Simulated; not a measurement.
**F_O in SiO2 (P3_121), charge +1**

How does the lattice of SiO2 (P3_121) respond to F_O at charge +1, and which states lie at the filling edge? The model is a cell of 72 host atoms with 1 O taken out and 1 F put in.

Calculated with an electronic-structure code; plane-wave PAW DFT, r2SCAN, HSE06 and PBE0 form with 0.4 exact exchange; relaxation and single points of a defect supercell at fixed charge in a uniform background.

**1. Starting point**

The cell holds 72 atoms: 24 Si, 47 O and 1 F. Its edges and angles: a = 9.842 Å, b = 9.842 Å, c = 10.833 Å, α = 90.0°, β = 90.0°, γ = 120.0°. It derives from SiO2 (space group P3_121). Nearest the centre at fractional (0.293, 0.428, 0.559): F14 at 0.00 Å, Si10 at 1.61 Å, Si30 at 1.62 Å, O16 at 2.62 Å, O34 at 2.62 Å, O9 at 2.62 Å, O35 at 2.64 Å, O4 at 2.65 Å. The cell carries charge +1.

As a file:

```xyz
72
Lattice="9.8422 0.0000 0.0000 -4.9211 8.5236 0.0000 0.0000 0.0000 10.8331" Properties=species:S:1:pos:R:3 pbc="T T T"
Si    1.3066    2.2631    0.0000
Si   -1.1539    1.9987    3.6110
Si    2.3079    0.0000    1.8055
O     0.3072    1.7610    4.2497
O     0.7818    3.6474    0.6387
O    -1.0891    3.1152    2.4442
O     1.3715    1.1466    1.1668
O     3.2424    0.6144    2.9723
O     2.7678    2.5008    4.7778
Si    1.3066    2.2631    5.4165
Si   -1.1539    1.9987    9.0276
Si    2.3079    0.0000    7.2220
O     0.3072    1.7610    9.6663
F     0.7818    3.6474    6.0552
O    -1.0891    3.1152    7.8608
O     1.3715    1.1466    6.5833
O     3.2424    0.6144    8.3889
O     2.7678    2.5008   10.1944
Si   -1.1539    6.5249    0.0000
Si   -3.6145    6.2605    3.6110
Si   -0.1527    4.2618    1.8055
O    -2.1533    6.0228    4.2497
O    -1.6787    7.9092    0.6387
O    -3.5496    7.3770    2.4442
O    -1.0891    5.4084    1.1668
O     0.7818    4.8762    2.9723
O     0.3072    6.7626    4.7778
Si   -1.1539    6.5249    5.4165
Si   -3.6145    6.2605    9.0276
Si   -0.1527    4.2618    7.2220
O    -2.1533    6.0228    9.6663
O    -1.6787    7.9092    6.0552
O    -3.5496    7.3770    7.8608
O    -1.0891    5.4084    6.5833
O     0.7818    4.8762    8.3889
O     0.3072    6.7626   10.1944
Si    6.2277    2.2631    0.0000
Si    3.7672    1.9987    3.6110
Si    7.2290    0.0000    1.8055
O     5.2283    1.7610    4.2497
O     5.7029    3.6474    0.6387
O     3.8320    3.1152    2.4442
O     6.2926    1.1466    1.1668
O     8.1635    0.6144    2.9723
O     7.6889    2.5008    4.7778
Si    6.2277    2.2631    5.4165
Si    3.7672    1.9987    9.0276
Si    7.2290    0.0000    7.2220
O     5.2283    1.7610    9.6663
O     5.7029    3.6474    6.0552
O     3.8320    3.1152    7.8608
O     6.2926    1.1466    6.5833
O     8.1635    0.6144    8.3889
O     7.6889    2.5008   10.1944
Si    3.7672    6.5249    0.0000
Si    1.3066    6.2605    3.6110
Si    4.7684    4.2618    1.8055
O     2.7678    6.0228    4.2497
O     3.2424    7.9092    0.6387
O     1.3715    7.3770    2.4442
O     3.8320    5.4084    1.1668
O     5.7029    4.8762    2.9723
O     5.2283    6.7626    4.7778
Si    3.7672    6.5249    5.4165
Si    1.3066    6.2605    9.0276
Si    4.7684    4.2618    7.2220
O     2.7678    6.0228    9.6663
O     3.2424    7.9092    6.0552
O     1.3715    7.3770    7.8608
O     3.8320    5.4084    6.5833
O     5.7029    4.8762    8.3889
O     5.2283    6.7626   10.1944
```

The host's dielectric constants go in as inputs: (2.49, 2.49, 2.52) for the electrons alone, (4.64, 4.64, 4.86) with the ions, computed on the host (DFPT, PBEsol, on the r2SCAN cell), and a cell off the functional's own equilibrium shifts the ionic part.

The cell's shortest repeat is 9.8 Å.

**2. Relaxation, r2SCAN**

Each atom starts 0.05 Å or so off its site in a random direction. Forces are taken at one point at (¼, ¼, ¼). The cell holds 1 electron fewer than the neutral one, with a uniform background that keeps it neutral on the whole.

The input, qp1.relax/input.yaml:

```yaml
crystal:
  lattice:
    - [4.92110207, 0.0, 0.0]
    - [-2.46055103, 4.2617994, 0.0]
    - [0.0, 0.0, 5.41653476]
  atoms:
    - { symbol: Si, position: [0.531029, 0.531029, 0.0] }
    - { symbol: Si, position: [0.0, 0.468971, 0.666667] }
    - { symbol: Si, position: [0.468971, 0.0, 0.333333] }
    - { symbol: O, position: [0.269038, 0.413213, 0.784584] }
    - { symbol: O, position: [0.586787, 0.855825, 0.117918] }
    - { symbol: O, position: [0.144175, 0.730962, 0.451251] }
    - { symbol: O, position: [0.413213, 0.269038, 0.215416] }
    - { symbol: O, position: [0.730962, 0.144175, 0.548749] }
    - { symbol: O, position: [0.855825, 0.586787, 0.882082] }
  supercell: [2, 2, 2]
  defects: [{ substitution: { at: 13, symbol: F } }]
total_charge: 1
basis:
  ecutwfc: 500
  xc_grid: 2
hamiltonian:
  xc: r2scan
  pseudopotentials: { kind: paw, paw: { folder: soft_1 } }
kpoints:
  mp_grid: { grid: [1, 1, 1], shift: [0.25, 0.25, 0.25] }
scf:
  occupations: { method: fixed }
  max_iter: 100
output:
  forces: true
  charged_corrections:
    epsilon: [2.49, 2.49, 2.52]
    static_epsilon: [4.64, 4.64, 4.86]
    defect_position: [0.293394, 0.427912, 0.558959]
relax:
  f_tol: 0.02
  max_steps: 60
  random_displacement: { amplitude: 0.05, seed: 3009 }
checkpoint:
  write: "../qp1.relax.run"
  compress: false
  write_wavefunctions: true
  write_every: 100000
```

Run with:

```console
$ dft run input.yaml --threads 8 --pin off --max-ram 18841MiB --backend cpu --events-out ev --progress --plain --runs-dir out
```

Numbers of over 12 decimals in the logs are rounded to 6 here.

The log of the run:

```text
[... repeated set-up lines and file paths are left out, and long positions are rounded to six places ...]
Engine: dft, aarch64-unknown-linux-gnu
Pseudopotentials: kind: paw
Pseudopotential: Si, paw, valence charge 4, recommended cutoff 500 eV (meta_gga), soft_1/Si.paw
Pseudopotential: O, paw, valence charge 6, recommended cutoff 500 eV (meta_gga), soft_1/O.paw
Pseudopotential: F, paw, valence charge 7, recommended cutoff 500 eV (meta_gga), soft_1/F.paw
Functional definition: r2SCAN
  parameter k0 = 0.174
  parameter k1 = 0.065
  parameter a1 = 4.9479
  exchange = r2scan_x(k0 = k0, k1 = k1, a1 = a1)
  correlation = r2scan_c
Crystal: 72 atoms, lattice volume = 908.797 Å³
Basis set: ecut = 500 eV, 23025 PW (Γ), exchange–correlation on 144×144×160 points (8 copies of the dense FFT grid, shifted against one another)
Bands: 264, of which v1, the nominal top of the filled ones, is band 192 counted from 1 (191 counted from 0)
Symmetry: 1 space group operations
k-points: 1
Non-local potential: Si, projectors of the file, l = 0: 2, l = 1: 2, l = 2: 1
Non-local potential: O, projectors of the file, l = 0: 2, l = 1: 2, l = 2: 1
Non-local potential: F, projectors of the file, l = 0: 2, l = 1: 2, l = 2: 1
PAW form: soft (Blöchl's): semilocal exchange-correlation on the pseudo side does not see the compensation charge
PAW frozen core: Si, regenerated for the run's functional (the file was generated under x = pbe(κ = 0.804, μ = 0.219515), c = pbe(β = 0.066725))
PAW frozen core: O, regenerated for the run's functional (the file was generated under x = pbe(κ = 0.804, μ = 0.219515), c = pbe(β = 0.066725))
PAW frozen core: F, regenerated for the run's functional (the file was generated under x = pbe(κ = 0.804, μ = 0.219515), c = pbe(β = 0.066725))
PAW one-centre angular grid: Si, 302 points (default); XC on 160 Gauss nodes
PAW one-centre angular grid: O, 302 points (default); XC on 160 Gauss nodes
PAW one-centre angular grid: F, 302 points (default); XC on 160 Gauss nodes
Initial density: superposition of atomic densities (chi_scale 0.1, normalization cell, long waves kept (reshape's long-wave potential 0.30 eV rms))
Initial wavefunctions: pseudopotential atomic-orbital guess
Functional: x = r2scan, c = r2scan; τ floored in thin density (d = 2e-4 eV/Å³)
SCF iter   1: F=—  HF=-43003.179062 eV  |F-HF|=—  |Δ(HF+E_count)|=         —  Δρ=1.39e-1  dr2=1.71e2  dr2_τ=1.73e1  ethr=3.10e-3  ⟨swp⟩=7.0  Hψ=870  notcnv=0  defer=69
preconditioner: auto → Resta (q_TF=auto, 2.363 Å⁻¹)  ε∞=2.5  [insulator: Δε(μ)=7.437 eV  Ē_g=19.413 eV  n_scr=212 (ndim 8)  ℏωp=24.1 eV  f_vac=0.004  ε∞_Penn≈2.5]
SCF iter   2: F=—  HF=-42960.274906 eV  |F-HF|=—  |Δ(HF+E_count)|=    4.29e1  Δρ=4.65e-2  dr2=1.17e1  dr2_τ=3.35e0  ethr=3.10e-3  ⟨swp⟩=5.0  Hψ=621  notcnv=0  defer=70
SCF iter   3: F=—  HF=-42962.390681 eV  |F-HF|=—  |Δ(HF+E_count)|=    2.12e0  Δρ=2.29e-2  dr2=3.13e0  dr2_τ=1.95e-1  ethr=3.04e-3  ⟨swp⟩=4.0  Hψ=475  notcnv=0  defer=69
SCF iter   4: F=—  HF=-42962.596984 eV  |F-HF|=—  |Δ(HF+E_count)|=   2.06e-1  Δρ=4.18e-3  dr2=9.71e-2  dr2_τ=1.17e-2  ethr=8.16e-4  ⟨swp⟩=6.0  Hψ=356  notcnv=0  defer=70
SCF iter   5: F=—  HF=-42962.592274 eV  |F-HF|=—  |Δ(HF+E_count)|=   4.71e-3  Δρ=1.40e-3  dr2=1.22e-2  dr2_τ=1.51e-3  ethr=2.53e-5  ⟨swp⟩=5.0  Hψ=615  notcnv=0  defer=70
SCF iter   6: F=—  HF=-42962.596753 eV  |F-HF|=—  |Δ(HF+E_count)|=   4.48e-3  Δρ=3.57e-4  dr2=9.34e-4  dr2_τ=1.09e-4  ethr=3.18e-6  ⟨swp⟩=4.0  Hψ=393  notcnv=0  defer=70
SCF iter   7: F=—  HF=-42962.597954 eV  |F-HF|=—  |Δ(HF+E_count)|=   1.20e-3  Δρ=1.45e-4  dr2=1.48e-4  dr2_τ=1.72e-5  ethr=2.43e-7  ⟨swp⟩=3.0  Hψ=392  notcnv=0  defer=70
SCF iter   8: F=-42962.597971 eV  HF=-42962.597965 eV  |F-HF|=5.62e-6  |Δ(HF+E_count)|=   1.19e-5  Δρ=2.96e-5  dr2=5.42e-6  dr2_τ=5.32e-7  ethr=2.60e-9  ⟨swp⟩=4.0  Hψ=1131  notcnv=0
SCF 1 converged in 8 iterations: F = -42962.597971 eV  dr2 = 5.42e-6
  greatest PAW one-centre occupation: 0.936 electrons in one spin orbital (limit 2), on the F atom at site 13 (counted from 0), in its partial waves of l = 0
relax step   1: F+E_penalty+E_count = -42962.59797106 eV  Δ(F+E_penalty+E_count) = +0.000e0 eV  max|allowed force component| = 7.235e0 eV/Å  Δτ_max = 0.0000 Å  (8 SCF iters, dr2 threshold 1.00e-5 eV, accepted)
[... the SCF cycles and remarks between the steps are left out from here to the last step ...]
relax step   2: F+E_penalty+E_count = -42965.35925508 eV  Δ(F+E_penalty+E_count) = -2.761e0 eV  max|allowed force component| = 4.566e0 eV/Å  Δτ_max = 0.0712 Å  (6 SCF iters, dr2 threshold 1.00e-4 eV, accepted)
relax step   3: F+E_penalty+E_count = -42967.39832687 eV  Δ(F+E_penalty+E_count) = -2.039e0 eV  max|allowed force component| = 2.601e-1 eV/Å  Δτ_max = 0.1662 Å  (6 SCF iters, dr2 threshold 1.00e-4 eV, accepted)
relax step   4: F+E_penalty+E_count = -42967.41624306 eV  Δ(F+E_penalty+E_count) = -1.792e-2 eV  max|allowed force component| = 1.417e-1 eV/Å  Δτ_max = 0.2000 Å  (7 SCF iters, dr2 threshold 4.23e-6 eV, accepted)
relax step   5: F+E_penalty+E_count = -42967.44457328 eV  Δ(F+E_penalty+E_count) = -2.833e-2 eV  max|allowed force component| = 6.656e-2 eV/Å  Δτ_max = 0.1042 Å  (8 SCF iters, dr2 threshold 1.26e-6 eV, accepted)
relax step   6: F+E_penalty+E_count = -42967.44606653 eV  Δ(F+E_penalty+E_count) = -1.493e-3 eV  max|allowed force component| = 2.612e-2 eV/Å  Δτ_max = 0.0201 Å  (6 SCF iters, dr2 threshold 9.77e-7 eV, accepted)
SCF iter   1: F=—  HF=-42967.444113 eV  |F-HF|=—  |Δ(HF+E_count)|=         —  Δρ=5.25e-4  dr2=1.65e-3  dr2_τ=1.97e-2  ethr=4.23e-6  ⟨swp⟩=5.0  Hψ=525  notcnv=0  defer=70
SCF iter   2: F=—  HF=-42967.445649 eV  |F-HF|=—  |Δ(HF+E_count)|=   1.54e-3  Δρ=3.03e-4  dr2=5.95e-4  dr2_τ=2.78e-5  ethr=4.29e-7  ⟨swp⟩=2.0  Hψ=466  notcnv=0  defer=70
SCF iter   3: F=—  HF=-42967.445562 eV  |F-HF|=—  |Δ(HF+E_count)|=   8.64e-5  Δρ=9.66e-5  dr2=4.80e-5  dr2_τ=9.52e-6  ethr=1.55e-7  ⟨swp⟩=2.0  Hψ=388  notcnv=0  defer=70
SCF iter   4: F=—  HF=-42967.446300 eV  |F-HF|=—  |Δ(HF+E_count)|=   7.38e-4  Δρ=3.78e-5  dr2=5.92e-6  dr2_τ=6.77e-7  ethr=1.25e-8  ⟨swp⟩=2.0  Hψ=388  notcnv=0  defer=68
SCF iter   5: F=—  HF=-42967.446303 eV  |F-HF|=—  |Δ(HF+E_count)|=   2.81e-6  Δρ=1.25e-5  dr2=9.59e-7  dr2_τ=1.34e-7  ethr=1.54e-9  ⟨swp⟩=2.0  Hψ=388  notcnv=0  defer=68
SCF iter   6: F=-42967.446303 eV  HF=-42967.446303 eV  |F-HF|=1.23e-8  |Δ(HF+E_count)|=   2.12e-9  Δρ=3.00e-6  dr2=5.57e-8  dr2_τ=3.96e-9  ethr=2.60e-11  ⟨swp⟩=3.0  Hψ=992  notcnv=0
SCF 7 converged in 6 iterations: F = -42967.446303 eV  dr2 = 5.57e-8
relax step   7: F+E_penalty+E_count = -42967.44630311 eV  Δ(F+E_penalty+E_count) = -2.366e-4 eV  max|allowed force component| = 7.237e-3 eV/Å  Δτ_max = 0.0070 Å  (6 SCF iters, accepted)
NSCF: frozen V_eff on 1 k-points
the band table was solved once a step of the walk had ended and its energy, with any forces and stress, was formed, with the checks that follow a solve (1436 applications of the Hamiltonian). They found nothing against the state; [...]
iter 1 solved again at ethr=1.45e-11 eV; its pass at ethr=3.10e-3 eV (dr2=5.58e-8 eV) is discarded
SCF iter   1: F=—  HF=-42967.446303 eV  |F-HF|=—  |Δ(HF+E_count)|=         —  Δρ=3.01e-6  dr2=5.58e-8  dr2_τ=3.97e-9  ethr=1.45e-11  ⟨swp⟩=1.0  Hψ=734  notcnv=0
SCF iter   2: F=-42967.446303 eV  HF=-42967.446303 eV  |F-HF|=5.17e-10  |Δ(HF+E_count)|=   1.00e-9  Δρ=1.40e-6  dr2=1.38e-8  dr2_τ=4.77e-10  ethr=1.45e-11  ⟨swp⟩=4.0  Hψ=679  notcnv=0
SCF 8 converged in 2 iterations: F = -42967.446303 eV  dr2 = 1.38e-8
NSCF: frozen V_eff on 1 k-points
the band table was solved once a step of the walk had ended and its energy, with any forces and stress, was formed, with the checks that follow a solve (933 applications of the Hamiltonian). They found nothing against the state; [...]
SCF converged after 2 iterations
Free energy (F): -42967.446303 eV
Harris-Foulkes:  -42967.446303 eV  (|F-HF|=5.17e-10)
Internal energy: -42967.446303 eV  (E = F + TS)
E sigma→0 (E₀):  -42967.446303 eV
Fermi energy:    2.043921 eV
--- Per-component energies (eV) ---
  E_band       = -1982.882695
  E_kinetic    = 9414.330188
  E_local      = -23694.680598  (includes V_loc(G=0)·N_el)
  E_nonlocal   = 3022.938029
  E_hartree    = 8701.795597
  E_xc         = -4716.950619
  E_vxc        = -6218.823899  (∫ρ·V_xc dr)
  E_paw        = -20445.908742  (= ΣΔE_a)
  E_vpaw       = -2300.387442  (= ΣTr[D̂ρ^β])
  E_aug_tail   = 0.013747  (compensation charges beyond the density's cutoff)
  E_vtau       = 390.135965  (kinetic-family band-sum trace: ∫τ·v_τ [+ j·A + Jᵃ·Aᵃ] dr)
  E_ewald      = -15245.616886
  E_core_change = -3.367019  (= ΣΔE_core)
  E_smearing   = -0.000000  (= −TS)
  E_closure    = -0.000000  (closes the sum)
  E_deformation_potential = 11.841002  (in the stress; not in F)
  Σ components = -42967.446303   (vs F -42967.446303, Δ=0.00e0)
--- Forces (eV/Å), atoms counted from 1 ---
  atom   1  Si    -0.00010559     0.00076842    -0.00020432
  atom   2  Si     0.00134698    -0.00109821    -0.00052147
  [... 1 atom left out ...]
  atom   4  O      0.00039565     0.00029211     0.00027230
  [... 4 atoms left out ...]
  atom   9  O     -0.00053575     0.00061043    -0.00039815
  atom  10  Si    -0.00348050     0.00279923     0.00085458
  [... 3 atoms left out ...]
  atom  14  F     -0.00116387    -0.00723576    -0.00074355
  atom  15  O     -0.00037156     0.00182007    -0.00062139
  atom  16  O     -0.00049903     0.00249244    -0.00086280
  [... 9 atoms left out ...]
  atom  26  O      0.00066945    -0.00005309    -0.00006683
  [... 3 atoms left out ...]
  atom  30  Si     0.00098931     0.00067833     0.00055374
  [... 3 atoms left out ...]
  atom  34  O     -0.00098384    -0.00098932     0.00041657
  atom  35  O     -0.00086500    -0.00209672    -0.00100209
  [... 37 atoms left out ...]
  max |Σ_I F_I| component: 8.95e-4 eV/Å
--- Charged-cell corrections in eV (Makov–Payne, q = +1.000 e, ε = [4.640, 4.640, 4.860]) ---
  F (periodic)     = -42967.446303  (uncorrected; the corrections below are reported, never added to it)
  E_corr1          = +0.447975  (monopole, q²α_M/2ε̄L, of the cell on which ε is isotropic)
  F Makov-Payne    = -42966.998329  (F + E_corr1; no measured alignment; for a localised charge, not one spread in a band: unchecked)
  no potential alignment in this run, which stands beside a crystal: run the host's input off dft write-host-input, and read the two finished runs by dft place-levels (neither reads a slab, a wire or a sheet, whose cell leaves a vacuum)
--- Band table (eV) ---
  k-point 0: bands = ["-24.6906", "-18.2899", "-18.1896", "-18.0129", [... 256 left out ...] "14.8613", "14.9449", "14.9858", "15.0323"]
--- Relaxed structure (7 steps of the walk, 7 accepted, 0 SCFs on fresh bases) ---
  F+E_penalty+E_count = -42967.44630311 eV   max|allowed force component| = 7.237e-3 eV/Å
  atoms:
    - { symbol: Si, position: [0.267040, 0.267053, 0.001301] }
    - { symbol: Si, position: [-0.004388, 0.238139, 0.331933] }
    [... 1 atom left out ...]
    - { symbol: O, position: [0.131633, 0.213576, 0.396067] }
    [... 4 atoms left out ...]
    - { symbol: O, position: [0.428145, 0.295421, 0.438180] }
    - { symbol: Si, position: [0.262374, 0.248748, 0.494928] }
    [... 3 atoms left out ...]
    - { symbol: F, position: [0.297330, 0.422149, 0.565165] }
    - { symbol: O, position: [0.073417, 0.358561, 0.722450] }
    - { symbol: O, position: [0.207934, 0.132920, 0.609169] }
    [... 9 atoms left out ...]
    - { symbol: O, position: [0.364230, 0.572312, 0.275944] }
    [... 3 atoms left out ...]
    - { symbol: Si, position: [0.230348, 0.505788, 0.677200] }
    [... 3 atoms left out ...]
    - { symbol: O, position: [0.207894, 0.627176, 0.597986] }
    - { symbol: O, position: [0.369456, 0.573557, 0.773698] }
    [... 37 atoms left out ...]
```

The job ended after 82 s (8 threads of Arm Neoverse V1, shared host; peak memory 2.2 GiB).

The steps of the relaxation:

```csv
step,energy less that of the first step (eV),largest force component (eV/Å)
1,0.0000,7.2353
2,-2.7613,4.5665
3,-4.8004,0.2601
4,-4.8183,0.1417
5,-4.8466,0.0666
6,-4.8481,0.0261
7,-4.8483,0.0072
```

The atoms that moved most (Å, from the sites as typed, ahead of the random displacement, the mean shift of all atoms taken out):

```csv
atom,dx,dy,dz,length
Si10,0.051,-0.147,-0.052,0.164
Si30,-0.070,0.045,0.117,0.143
O34,0.048,-0.067,-0.103,0.132
F14,0.066,-0.053,0.070,0.110
O4,-0.064,0.055,0.043,0.095
O15,0.046,-0.063,-0.032,0.085
Si2,-0.062,0.027,-0.013,0.069
Si12,0.022,-0.035,0.046,0.062
```

The largest force component ends at 0.0072 eV/Å, within the tolerance of 0.02 eV/Å. The energy fell by 4.85 eV, counted from the randomly displaced start.

Neighbours of F14 at the end:

```csv
atom,distance (Å)
Si10,1.739
Si30,1.769
O16,2.569
O9,2.591
O34,2.598
O35,2.602
O15,2.602
O4,2.623
```

(Part 1 of 2 ends here.)

[Logs are printed without paths, hosts, clocks, repeated set-up lines and the standing remarks that a program may print on its own settings, such as how far it seeks lower states.]

[Hosts, paths, dates, database ids (printed as entryN), source tags and the programs' standing remarks are cut or masked in the printed files.]

[A defect's name tells the site on which it was built; relaxed atoms can leave that site.]

[For some hosts the program warned that the k-mesh of the response run may be too coarse for force constants and the static dielectric constant; such warnings are not shown here.]
